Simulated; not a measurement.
# How BeS absorbs and reflects light

What colour and refractive index does BeS have at this level of theory? The cell comes from an older database entry, whose edges can differ from later determinations, mostly by under a per cent.

Main program and level: unnamed code; DFT, PBE, plane-wave PAW, default files, scalar-relativistic, independent-particle optical response without local fields.

The database entry behind the starting cell differs from later determinations by our own check (0.1 to 0.3 % short, probably kX units), so it need not match the best structure at ambient conditions.

## Step 1: Set-up

The structure is cubic, space group F-43m (No. 216). Conventional cell: a = 4.850 Å, b = 4.850 Å, c = 4.850 Å, α = 90.00°, β = 90.00°, γ = 90.00°. Nearest to S lie 4 Be at 2.10 Å. Be has 4 S at 2.10 Å nearest. Farther neighbours and most contacts between anions are not listed.

## Step 2: Ground state and bands

First the ground state: is it a metal or has it a gap?

This step: DFT, PBE, plane-wave PAW, default files, scalar-relativistic, ground state.

The input, input.yaml:

```yaml
crystal:
  lattice:
    - [0.0, 2.425, 2.425]
    - [2.425, 0.0, 2.425]
    - [2.425, 2.425, 0.0]
  atoms:
    - { symbol: S, position: [0.75, 0.75, 0.75] }
    - { symbol: Be, position: [0.0, 0.0, 0.0] }
kpoints:
  mp_grid: { grid: [8, 8, 8] }
  band_path:
    path:
      - [[0.0, 0.0, 0.0], [0.5, 0.0, 0.5], [0.5, 0.25, 0.75], [0.375, 0.375, 0.75], [0.0, 0.0, 0.0], [0.5, 0.5, 0.5], [0.625, 0.25, 0.625], [0.5, 0.25, 0.75], [0.5, 0.5, 0.5], [0.375, 0.375, 0.75]]
      - [[0.625, 0.25, 0.625], [0.5, 0.0, 0.5]]
    npoints: 7
scf:
  occupations: { method: fermi_dirac, width: 0.05 }
  n_extra_bands: 6
hamiltonian:
  xc: pbe
  pseudopotentials: { kind: paw }
output:
  forces: true
  stress: true
  populations: true
  write_bands: true
```

Launch:

```sh
> dft run input.yaml --threads 2 --pin off --max-ram 5120MiB --backend cpu --events-out ev --progress --plain --runs-dir out
```

Numbers of over 12 decimals in the logs are rounded to 6 here.

The log of the run:

```text
scf.n_extra_bands = 6 over 4 filled bands (N_el = 8.0): the run solves 10 bands
Engine: dft, aarch64-unknown-linux-gnu
Pseudopotentials: kind: paw
Pseudopotential: S, paw, valence charge 6, recommended cutoff 420 eV (normal), S.paw
Pseudopotential: Be, paw, valence charge 2, recommended cutoff 420 eV (normal), Be.paw
Functional definition: PBE
  parameter kappa = 0.804
  parameter beta = 0.066725
  exchange = pbe_x(kappa = kappa, mu = beta*pi^2/3)
  correlation = pbe_c(beta = beta)
Crystal: 2 atoms, lattice volume = 28.521 Å³
Basis set: ecut = 420 eV, 537 PW (Γ), exchange–correlation on 48×48×48 points (8 copies of the dense FFT grid, shifted against one another)
Bands: 10, of which v1, the nominal top of the filled ones, is band 4 counted from 1 (3 counted from 0)
Symmetry: 24 space group operations
Space group: F-43m (ITA 216), of the structure as read, at distance tolerance 3.1e-5 Å
k-points: 29 of 512 (time reversal used)
Non-local potential: S, projectors of the file, l = 0: 2, l = 1: 2, l = 2: 2
Non-local potential: Be, projectors of the file, l = 0: 2, l = 1: 2, l = 2: 1
PAW form: soft (Blöchl's): semilocal exchange-correlation on the pseudo side does not see the compensation charge
PAW one-centre angular grid: S, 110 points (default); XC on 64 Gauss nodes
PAW one-centre angular grid: Be, 110 points (default); XC on 64 Gauss nodes
Initial density: superposition of atomic densities (neutral atoms: chi_scale 0, normalization atom), corrected by the library's trained network
Initial wavefunctions: pseudopotential atomic-orbital guess
Functional: x = pbe(κ = 0.804, μ = 0.219515), c = pbe(β = 0.066725)
SCF iter   1: F=—  HF=-996.963623 eV  |F-HF|=—  |Δ(HF+E_count)|=         —  Δρ=7.67e-4  dr2=1.62e-4  ethr=1.77e-3  ⟨swp⟩=5.2  Hψ=2122  notcnv=0
preconditioner: auto → none  [insulator: Δε(μ)=3.109 eV  Ē_g=14.675 eV  σ=0.050 eV  W_gap=1.00  n_scr=0 (ndim 8)  ℏωp=19.7 eV  f_vac=0.000  D(μ)=0.00/eV (n_scr^D=0)  ε∞_Penn≈2.8]
SCF iter   2: F=—  HF=-996.963192 eV  |F-HF|=—  |Δ(HF+E_count)|=   4.31e-4  Δρ=5.00e-4  dr2=7.00e-5  ethr=2.03e-6  ⟨swp⟩=2.6  Hψ=628  notcnv=0  defer=7
SCF iter   3: F=—  HF=-996.963222 eV  |F-HF|=—  |Δ(HF+E_count)|=   2.97e-5  Δρ=1.84e-4  dr2=4.27e-6  ethr=8.74e-7  ⟨swp⟩=2.4  Hψ=353  notcnv=0  defer=7
SCF iter   4: F=—  HF=-996.963256 eV  |F-HF|=—  |Δ(HF+E_count)|=   3.41e-5  Δρ=5.52e-5  dr2=6.92e-7  ethr=5.34e-8  ⟨swp⟩=2.0  Hψ=350  notcnv=0  defer=7
iter 5 did not close the SCF: its close was put off for the readings that it lacked (scf_convergence_deferred on its scf_iter line)
SCF iter   5: F=-996.963258 eV  HF=-996.963258 eV  |F-HF|=6.02e-9  |Δ(HF+E_count)|=   2.64e-6  Δρ=1.01e-5  dr2=3.12e-8  ethr=8.65e-9  ⟨swp⟩=2.5  Hψ=345  notcnv=0  defer=7
SCF iter   6: F=-996.963258 eV  HF=-996.963258 eV  |F-HF|=1.17e-10  |Δ(HF+E_count)|=   6.46e-9  Δρ=9.23e-7  dr2=2.55e-10  ethr=3.90e-10  ⟨swp⟩=5.0  Hψ=1352  notcnv=0
SCF 1 converged in 6 iterations: F = -996.963258 eV  dr2 = 2.55e-10
  greatest PAW one-centre occupation: 0.849 electrons in one spin orbital (limit 2), on the S atom at site 0 (counted from 0), in its partial waves of l = 0
NSCF: frozen V_eff on 72 k-points
SCF converged after 6 iterations
Free energy (F): -996.963258 eV
Harris-Foulkes:  -996.963258 eV  (|F-HF|=1.17e-10)
Internal energy: -996.963258 eV  (E = F + TS)
E sigma→0 (E₀):  -996.963258 eV
Fermi energy:    6.898035 eV
--- Per-component energies (eV) ---
  E_band       = 1.491736
  E_kinetic    = 128.356832
  E_local      = -115.654353  (includes V_loc(G=0)·N_el)
  E_nonlocal   = 32.787490
  E_hartree    = 35.636690
  E_xc         = -117.321511
  E_vxc        = -108.849514  (∫ρ·V_xc dr)
  E_paw        = -659.948018  (= ΣΔE_a)
  E_vpaw       = -6.421998  (= ΣTr[D̂ρ^β])
  E_aug_tail   = 0.000001  (compensation charges beyond the density's cutoff)
  E_ewald      = -300.820390
  E_smearing   = -0.000000  (= −TS)
  E_closure    = 0.000000  (closes the sum)
  Σ components = -996.963258   (vs F -996.963258, Δ=0.00e0)
--- Forces (eV/Å), atoms counted from 1 ---
  atom   1  S     -0.00000000     0.00000000    -0.00000000
  atom   2  Be    -0.00000000     0.00000000    -0.00000000
  max |Σ_I F_I| component: 3.82e-16 eV/Å
--- Stress (GPa, compression-positive) ---
        1.545105       0.000000      -0.000000
        0.000000       1.545105       0.000000
       -0.000000       0.000000       1.545105
  P = ⅓ Tr σ = 1.5451 GPa (15.451 kbar)
--- Band table (eV; the first three rows and the last of 29) ---
  k-point 0: bands = ["-8.3517", "5.3399", "5.3399", "5.3399", "10.9915", "10.9915", "10.9915", "11.2274", "17.9797", "17.9797"]
  k-point 1: bands = ["-8.1744", "4.1395", "5.1407", "5.1407", "10.9352", "11.3465", "11.3465", "12.4973", "17.3319", "17.3319"]
  k-point 2: bands = ["-7.6860", "2.0362", "4.7433", "4.7433", "10.8840", "11.8887", "11.8887", "14.6045", "17.1101", "17.1101"]
  k-point 28: bands = ["-6.1443", "1.0867", "1.4734", "1.9954", "11.7994", "13.4014", "13.7695", "14.1605", "19.5213", "19.7733"]
--- Löwdin populations: 2 sites ---
  site symbol       q [e]
     0      S      7.0909
     1     Be      0.5952
  spilling = 0.039239 (of n_electrons = 8.000000)
```

Run time: 1.2 s. Hardware: 2 threads of Arm Neoverse V1, shared host; peak memory 0.27 GiB.

The column dr2 measures how far the density is from self-consistency, as an energy; F and HF (Harris–Foulkes) agree once it is small.

Numbers from this step:

| Item | Value |
| --- | --- |
| free energy | -996.9633 eV |
| Fermi energy | 6.898 eV |
| gap by band count | 3.110 eV |
| electrons | 8 |
| symmetry operations | 24 |
| pressure | 1.545 GPa |
| gap on the k-mesh | 3.110 eV |
| volume | 28.52 Å³ |
| gap on the path | 3.110 eV |
| least direct gap on the path | 5.652 eV |

There is a gap, 3.11 eV on the path, so no carriers' term is needed. The cell is left with a pressure of 1.5 GPa, as it stands unrelaxed at this level.

The electronic bands at the labelled points (eV, zero at the Fermi level; v1 is the highest filled band, c1 the lowest empty one):

| point | v3 | v2 | v1 | c1 | c2 | c3 | c4 |
| --- | --- | --- | --- | --- | --- | --- | --- |
| Γ | -1.56 | -1.56 | -1.56 | 4.09 | 4.09 | 4.09 | 4.33 |
| 0.43 of the way | -3.78 | -2.89 | -2.89 | 3.12 | 5.47 | 6.47 | 6.47 |
| X | -6.58 | -4.20 | -4.20 | 1.55 | 3.34 | 11.17 | 11.17 |
| 0.43 of the way | -6.40 | -4.57 | -4.50 | 2.48 | 4.12 | 9.95 | 10.13 |
| W | -5.81 | -5.42 | -4.90 | 4.90 | 6.50 | 6.87 | 7.26 |
| 0.43 of the way | -5.98 | -5.52 | -4.41 | 3.93 | 6.06 | 7.73 | 8.28 |
| K | -6.11 | -5.66 | -3.75 | 2.80 | 5.93 | 8.96 | 9.77 |
| 0.43 of the way | -5.54 | -4.12 | -2.36 | 4.63 | 5.69 | 6.08 | 7.27 |
| Γ | -1.56 | -1.56 | -1.56 | 4.09 | 4.09 | 4.09 | 4.33 |
| 0.43 of the way | -4.26 | -2.04 | -2.04 | 4.00 | 4.87 | 4.87 | 7.12 |
| L | -7.34 | -2.59 | -2.59 | 3.91 | 4.98 | 4.98 | 9.66 |
| 0.43 of the way | -7.05 | -3.78 | -2.98 | 3.99 | 5.70 | 6.04 | 9.19 |
| U | -6.11 | -5.66 | -3.75 | 2.80 | 5.93 | 8.96 | 9.77 |
| 0.57 of the way | -5.98 | -5.52 | -4.41 | 3.93 | 6.06 | 7.73 | 8.28 |
| W | -5.81 | -5.42 | -4.90 | 4.90 | 6.50 | 6.87 | 7.26 |
| 0.57 of the way | -6.95 | -4.00 | -3.19 | 4.52 | 4.87 | 6.93 | 9.13 |
| L | -7.34 | -2.59 | -2.59 | 3.91 | 4.98 | 4.98 | 9.66 |
| 0.57 of the way | -6.82 | -4.42 | -3.20 | 3.65 | 6.56 | 6.76 | 8.55 |
| K | -6.11 | -5.66 | -3.75 | 2.80 | 5.93 | 8.96 | 9.77 |
| jump to U | -6.11 | -5.66 | -3.75 | 2.80 | 5.93 | 8.96 | 9.77 |
| 0.57 of the way | -6.49 | -4.62 | -4.11 | 1.96 | 3.79 | 10.60 | 10.82 |
| X | -6.58 | -4.20 | -4.20 | 1.55 | 3.34 | 11.17 | 11.17 |

The electronic bands as a text plot (rows in eV, shown from -7.3 to 7.6 only):

```
    7.2 |            ++    ++++      +       +   +++ +      +
    6.6 |   +         +    +                  +   +        + +
    6.0 |            + +++  ++ +    +       +  +++ +  +   +
    5.4 |  ++                 +           ++        +  + +    +
    4.8 | +  ++     +++     ++++++ +++++++++      ++++++++
    4.1 |++    +   +   +   +   ++++++++++++++    +    +++++
    3.5 |  +    +++       +                  +  +          ++  ++
    2.9 |   +++     +   ++                    ++             ++
    2.3 |      +   +
    1.7 |       +++                                            ++
    1.0 |
    0.4 |
   -0.2 |
   -0.8 |
   -1.4 |*                     *****
   -2.1 | **                *** ** ****
   -2.7 |  **              *   *       ******         *****
   -3.3 |    **           *   **    *      * **      **    ***
   -3.9 |   *  ****     **  **              *  **   **    *   ***
   -4.6 |    **   *** **      *      *           * *       *   **
   -5.2 |            **    *          *      *   ****       * *
   -5.8 |      *     ****** **                ******         *
   -6.4 |       *****    ***           *     ***    *       *****
   -7.0 |                               *****        *******
         Γ       X    W  K        Γ      L     U  W     L   K|U X
```

## Step 3: Spectrum

With the density converged, the vertical transitions are summed over the zone.

This step: DFT, PBE, plane-wave PAW, default files, scalar-relativistic, independent-particle optical response without local fields.

input.yaml, the sections that differ from step 2:

```yaml
kpoints:
  mp_grid: { grid: [8, 8, 8] }
scf:
  occupations: { method: fixed }
output:
  optics:
    e_range: [0, 20]
    de: 0.05
    sigma: 0.15
    nscf_kmesh: { grid: [11, 11, 11] }
    bands: auto
# crystal, hamiltonian: as in step 2
```

The log of the run:

```text
[...]
Crystal: 2 atoms, lattice volume = 28.521 Å³
Basis set: ecut = 420 eV, 537 PW (Γ)
Bands: 8, of which v1, the nominal top of the filled ones, is band 4 counted from 1 (3 counted from 0)
Symmetry: 24 space group operations
[...]
k-points: 29 of 512 (time reversal used)
[...]
SCF iter   1: F=—  HF=-996.963703 eV  |F-HF|=—  |Δ(HF+E_count)|=         —  Δρ=7.53e-4  dr2=1.55e-4  ethr=1.77e-3  ⟨swp⟩=4.6  Hψ=1674  notcnv=0  defer=43
[...]
SCF iter   8: F=-996.963261 eV  HF=-996.963261 eV  |F-HF|=1.14e-12  |Δ(HF+E_count)|=  6.25e-12  Δρ=5.71e-8  dr2=1.22e-12  ethr=1.00e-12  ⟨swp⟩=3.9  Hψ=958  notcnv=0
SCF 1 converged in 8 iterations: F = -996.963261 eV  dr2 = 1.22e-12
[...]
NSCF: frozen V_eff on 56 k-points
[...]
output.optics: what the bands over the 23 summed would add to eps1, eps2 and the energy-loss function is held between a lower and an upper bound (6 Lanczos steps). eps1, eps2 and their loss function (loss_summed_bands) are given on every row as the summed bands alone make them. Along an axis, on a row where the two bounds hold the loss function to about 1 % of the greater of itself and 0.5 % of |1/eps|, its cell (loss_completed) is given, with the completed eps1 and eps2 that it is formed of (a cell that is left empty reads nan in the table and null in the record). The two bounds hold it so along every axis on all 401 rows up to 20.000 eV. [rest of the remark cut]
SCF converged after 8 iterations
Free energy (F): -996.963261 eV
[...]
Internal energy: -996.963261 eV  (E = F + TS)
E sigma→0 (E₀):  -996.963261 eV
Fermi energy:    5.339949 eV
[...]
--- Band table (eV; the first three rows and the last of 29) ---
[...]
```

Elapsed: 9.3 s, on 2 threads; peak memory 0.42 GiB; 18 s of CPU time.

This step gave:

```
electronic dielectric constant ε∞, mean over x, y and z (by symmetry where fewer were run) : 5.724
absorption onset, first axis (α over 10⁴ cm⁻¹, or the direct gap if that lies higher)      : 5.652 eV
main peak of Im epsilon, first axis                                                        : 6.943 eV
least direct gap on the mesh                                                               : 5.652 eV
bands summed                                                                               : 23
spectra valid up to                                                                        : 33.87 eV
program's estimate of the k-sum error in Im epsilon                                        : 0.06 %
electrons in the f-sum                                                                     : 6.939
```

Im ε, any direction against photon energy; read off at these points:

photon energy (eV), Im ε, any direction and a bar:
```
        5        0.0 
        6        9.2 ###########
        7       24.5 ##############################
        8       10.9 #############
        9        6.2 ########
       10        3.5 ####
       11        2.2 ###
       12        1.9 ##
       13        1.5 ##
       14        1.0 #
       15        0.8 #
       16        0.6 #
       17        0.5 #
       18        0.4 
       19        0.3 
       20        0.4
```

Table of Re ε, any direction by photon energy:

photon energy (eV), Re ε, any direction and a bar from the least value:
```
      0.0        5.7 ##############
      0.5        5.7 ##############
      1.0        5.8 ##############
      1.5        5.9 ##############
      2.0        6.1 ##############
      2.5        6.3 ###############
      3.0        6.7 ###############
      3.5        7.1 ################
      4.0        7.8 #################
      4.5        8.8 ##################
      5.0       10.4 ####################
      5.5       14.7 #########################
      6.0       18.2 ##############################
      6.5       15.1 ##########################
      7.0        1.1 ########
      7.5       -1.4 #####
      8.0       -4.0 #
      8.5       -4.9 
      9.0       -4.7 
      9.5       -4.2 #
     10.0       -3.6 ##
     10.5       -3.0 ###
     11.0       -2.2 ####
     11.5       -2.2 ####
     12.0       -2.0 ####
     12.5       -1.6 ####
     13.0       -1.7 ####
     13.5       -1.5 ####
     14.0       -1.3 #####
     14.5       -1.1 #####
     15.0       -1.0 #####
     15.5       -0.8 #####
     16.0       -0.7 ######
     16.5       -0.6 ######
     17.0       -0.5 ######
     17.5       -0.4 ######
     18.0       -0.3 ######
     18.5       -0.2 ######
     19.0       -0.1 ######
     19.5       -0.1 ######
     20.0       -0.2 ######
```

Table of loss function −Im 1/ε at q → 0, any direction by energy loss; read off at these points:

| energy loss (eV) | loss function −Im 1/ε at q → 0, any direction |
| --- | --- |
| 5 | 0 |
| 6 | 0.0222 |
| 7 | 0.0408 |
| 8 | 0.0806 |
| 9 | 0.102 |
| 10 | 0.138 |
| 11 | 0.228 |
| 12 | 0.251 |
| 13 | 0.295 |
| 14 | 0.375 |
| 15 | 0.513 |
| 16 | 0.713 |
| 17 | 1.02 |
| 18 | 1.54 |
| 19 | 2.79 |
| 20 | 2.40 |

Values under 1 per cm are given as 1. Table of absorption coefficient, any direction by photon energy:

| photon energy (eV) | absorption coefficient, any direction (1/cm) |
| --- | --- |
| 0.000 | 1 |
| 0.500 | 1 |
| 1.000 | 1 |
| 1.500 | 1 |
| 2.000 | 1 |
| 2.500 | 1 |
| 3.000 | 1 |
| 3.500 | 1 |
| 4.000 | 1 |
| 4.500 | 1 |
| 5.000 | 1 |
| 5.500 | 27549 |
| 6.000 | 6.4e5 |
| 6.500 | 1.2e6 |
| 7.000 | 2.4e6 |
| 7.500 | 2.1e6 |
| 8.000 | 2.3e6 |
| 8.500 | 2.3e6 |
| 9.000 | 2.3e6 |
| 9.500 | 2.2e6 |
| 10.000 | 2.1e6 |
| 10.500 | 2.0e6 |
| 11.000 | 1.8e6 |
| 11.500 | 1.9e6 |
| 12.000 | 1.9e6 |
| 12.500 | 1.8e6 |
| 13.000 | 1.9e6 |
| 13.500 | 1.8e6 |
| 14.000 | 1.7e6 |
| 14.500 | 1.6e6 |
| 15.000 | 1.6e6 |
| 15.500 | 1.5e6 |
| 16.000 | 1.4e6 |
| 16.500 | 1.4e6 |
| 17.000 | 1.3e6 |
| 17.500 | 1.2e6 |
| 18.000 | 1.2e6 |
| 18.500 | 1.1e6 |
| 19.000 | 9.2e5 |
| 19.500 | 9.7e5 |
| 20.000 | 1.0e6 |

Table of reflectivity at normal incidence, any direction by photon energy; read off at these points:

photon energy (eV), reflectivity at normal incidence, any direction (%) and a bar from the least value:
```
     0.00       16.8 
     0.50       16.9 
     1.00       17.1 
     1.50       17.4 
     2.00       17.9 #
     2.50       18.6 #
     3.00       19.5 ##
     3.50       20.7 ###
     4.00       22.3 ####
     4.50       24.5 ######
     5.00       27.8 ########
     5.50       34.3 #############
     6.00       41.8 ###################
     6.50       45.7 #####################
     7.00       56.2 #############################
     7.10       57.2 ##############################
     7.50       50.1 #########################
     8.00       52.8 ###########################
     8.50       55.2 #############################
     9.00       56.1 #############################
     9.50       56.2 #############################
     9.80       56.4 #############################
    10.00       56.4 #############################
    10.50       55.6 #############################
    11.00       50.1 #########################
    11.50       49.9 #########################
    12.00       50.6 #########################
    12.50       47.3 #######################
    13.00       50.1 #########################
    13.50       52.9 ###########################
    13.60       53.1 ###########################
    14.00       52.2 ##########################
    14.50       51.8 ##########################
    15.00       49.4 ########################
    15.50       51.5 ##########################
    16.00       48.9 ########################
    16.50       47.4 #######################
    17.00       46.3 ######################
    17.50       44.4 #####################
    18.00       42.7 ###################
    18.50       42.6 ###################
    19.00       33.5 ############
    19.50       29.8 ##########
    20.00       34.0 #############
```

(Part 1 of 2 ends here.)

[Logs are printed without paths, hosts, clocks, repeated set-up lines and the standing remarks that a program may print on its own settings, such as how far it seeks lower states.]

[Hosts, paths, dates, database ids (printed as entryN), source tags and the programs' standing remarks are cut or masked in the printed files.]
